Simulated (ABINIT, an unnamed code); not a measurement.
Planning a run of the unnamed code on AgBr (F-43m). The input:

```yaml
crystal:
  lattice:
    - [0.0, 3.11989634, 3.11989634]
    - [3.11989634, 0.0, 3.11989634]
    - [3.11989634, 3.11989634, 0.0]
  atoms:
    - { symbol: Ag, position: [0.0, 0.0, 0.0] }
    - { symbol: Br, position: [0.75, 0.75, 0.75] }
kpoints:
  mp_grid: { grid: [6, 6, 6] }
hamiltonian:
  xc: lda
scf:
  occupations: { method: fixed }
dielectric: {}
```

```sh
dft run input.yaml --threads 4 --pin off --max-ram 5529MiB --backend cpu --events-out ev --progress --plain --runs-dir out
```

Q: How long will it take on 4 threads of Arm Neoverse N1, shared host, and how much memory?

It took 17 s; on shared hardware allow 8.3 s to 33 s. Peak host memory was 0.51 GiB.

[Paths, hosts, dates, memory and timing lines, banners, echoed tables and standing remarks are left out of the program output.]

[Logs are printed without paths, hosts, clocks, repeated set-up lines and the standing remarks that a program may print on its own settings, such as how far it seeks lower states.]

[Runs of the session that timed out or met a known fault of the program may be left out.]

[Hosts, paths, dates, database ids (printed as entryN), source tags and the programs' standing remarks are cut or masked in the printed files.]

[G0W0 gaps are taken among the corrected bands and points alone; a level outside them can change the order at an edge.]

[Where the unnamed code stands beside ABINIT at settings called matched, ABINIT's density can come from a denser mesh and the files from another edition; pairs whose starting gaps differed by over 0.03 eV were left out, so agreement reads better than it is.]
